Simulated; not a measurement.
# CaO (Lime, Fm-3m): energy less the reference against strain, fitted and tested on a withheld row

System: CaO (Lime, Fm-3m), 1 O and 1 Ca in the cell. From the study “CaO (Lime, Fm-3m): modes against uniaxial strain along [110]”.

Method: DFT PBE, scalar-relativistic, plane waves, PAW; PAW set soft_1. Settings shared by all rows: cutoff 420 eV, 8×8×8 k-mesh. Only the zone centre was solved, so an instability at another wavevector cannot show here.

Stress is positive in compression; energies are extrapolated to zero smearing, and E0 is that at rest; the edges not held and the atoms are relaxed in each cell.

The table, with one value held back:

```
strain (%)  energy less the reference (meV/atom)
        -4                                 13.68
        -3                                  7.55
        -2                                  3.29
        -1                                     ?
         0                                  0.00
         1                                  0.77
         2                                  3.07
         3                                  6.78
         4                                 11.82
```

**Question.** Fit the rows given and predict the energy less the reference at strain = -1 %.

**Law.** Counted from rest, the energy starts with the square of the strain, and a cubic term holds the first anharmonic part. In symbols, E = c2 x² + c3 x³, x in %, with energy less the reference in meV/atom.

**Fit.** Least squares on 7 rows gives c2 = 0.7966 and c3 = -0.014482.

```
strain (%)  computed     fit  computed − fit
        -4     13.68  13.672           0.008
        -3      7.55   7.560          -0.010
        -2      3.29   3.302          -0.012
         1      0.77   0.782          -0.012
         2      3.07   3.071          -0.001
         3      6.78   6.778           0.002
         4     11.82  11.819           0.001
```

The cubic term is negative, so stretching costs less than compression of the same size.

**Prediction.** At strain = -1 % the law predicts 0.811 meV/atom. The computed value is 0.80 meV/atom, 0.011 below the prediction. The row lies between fitted rows, so this is an interpolation. The miss is 1.4 times the rms residual of the fit, 0.008.

Measured cost of this study's runs, whether or not they are used above (PBE, CaO, 2 atoms, k-mesh 8×8×8, cutoff 420 eV), all on 4 threads of Arm Neoverse V1, shared host:

| run | runs | wall time |
| --- | --- | --- |
| cell relaxation | 10 | 0.95 to 4.6 s each |
| DFPT phonons | 9 | 5.1 to 7.4 s each |

[Logs are printed without paths, hosts, clocks, repeated set-up lines and the standing remarks that a program may print on its own settings, such as how far it seeks lower states.]

[Hosts, paths, dates, database ids (printed as entryN), source tags and the programs' standing remarks are cut or masked in the printed files.]
